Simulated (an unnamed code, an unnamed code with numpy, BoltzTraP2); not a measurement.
# Calculated records

```
What limits the mobility in LuF3
1.0
     3.79868    0.00000    0.00000
    -1.89934    3.28975    0.00000
     0.00000    0.00000    4.21089
Lu F
1 3
Direct
  0.00000 0.00000 0.50000
  0.33333 0.66667 0.61246
  0.66667 0.33333 0.38754
  0.00000 0.00000 0.00000
# method: DFT LDA, scalar-relativistic, plane waves, PAW
# program: the unnamed code and the unnamed code with numpy post-processing
# settings of one run: cutoff 420 eV, 9×9×6 k-mesh, fixed occupations
# cost: 3 runs, 2 min in all on 2 threads of Arm Neoverse V2, shared host (the runs of this entry)
# notes: The continuum model cannot tell whether a carrier traps itself on a few atoms, as holes do in many halides and oxides. These are closed-form models on parabolic, isotropic bands, good for trends. They leave out intervalley, optical deformation and piezoelectric scattering, so where polar coupling is weak the mobilities can be several times too high, for holes up to ten times. Semilocal functionals usually give gaps that are too small, and light masses that are too light along with them. Spin–orbit coupling is left out, which can shift and split bands of the heavier elements.
# electron polaron: α = 3.34, binding 198 meV, Hellwarth mobility (polar modes) 11.3 cm²/Vs at 300 K
# hole polaron: α = 6.48, binding 417 meV, Hellwarth mobility (polar modes) 0.684 cm²/Vs at 300 K
# electron hydrogenic level: 65.5 meV, effective-mass donor or acceptor, conductivity mass and static constant
# electron bohr radius: 10.6 Å
```

[Launcher and loader lines and one remark on files are left out of these logs.]

[Logs are printed without paths, hosts, clocks, repeated set-up lines and the standing remarks that a program may print on its own settings, such as how far it seeks lower states.]

[Hosts, paths, dates, database ids (printed as entryN), source tags and the programs' standing remarks are cut or masked in the printed files.]
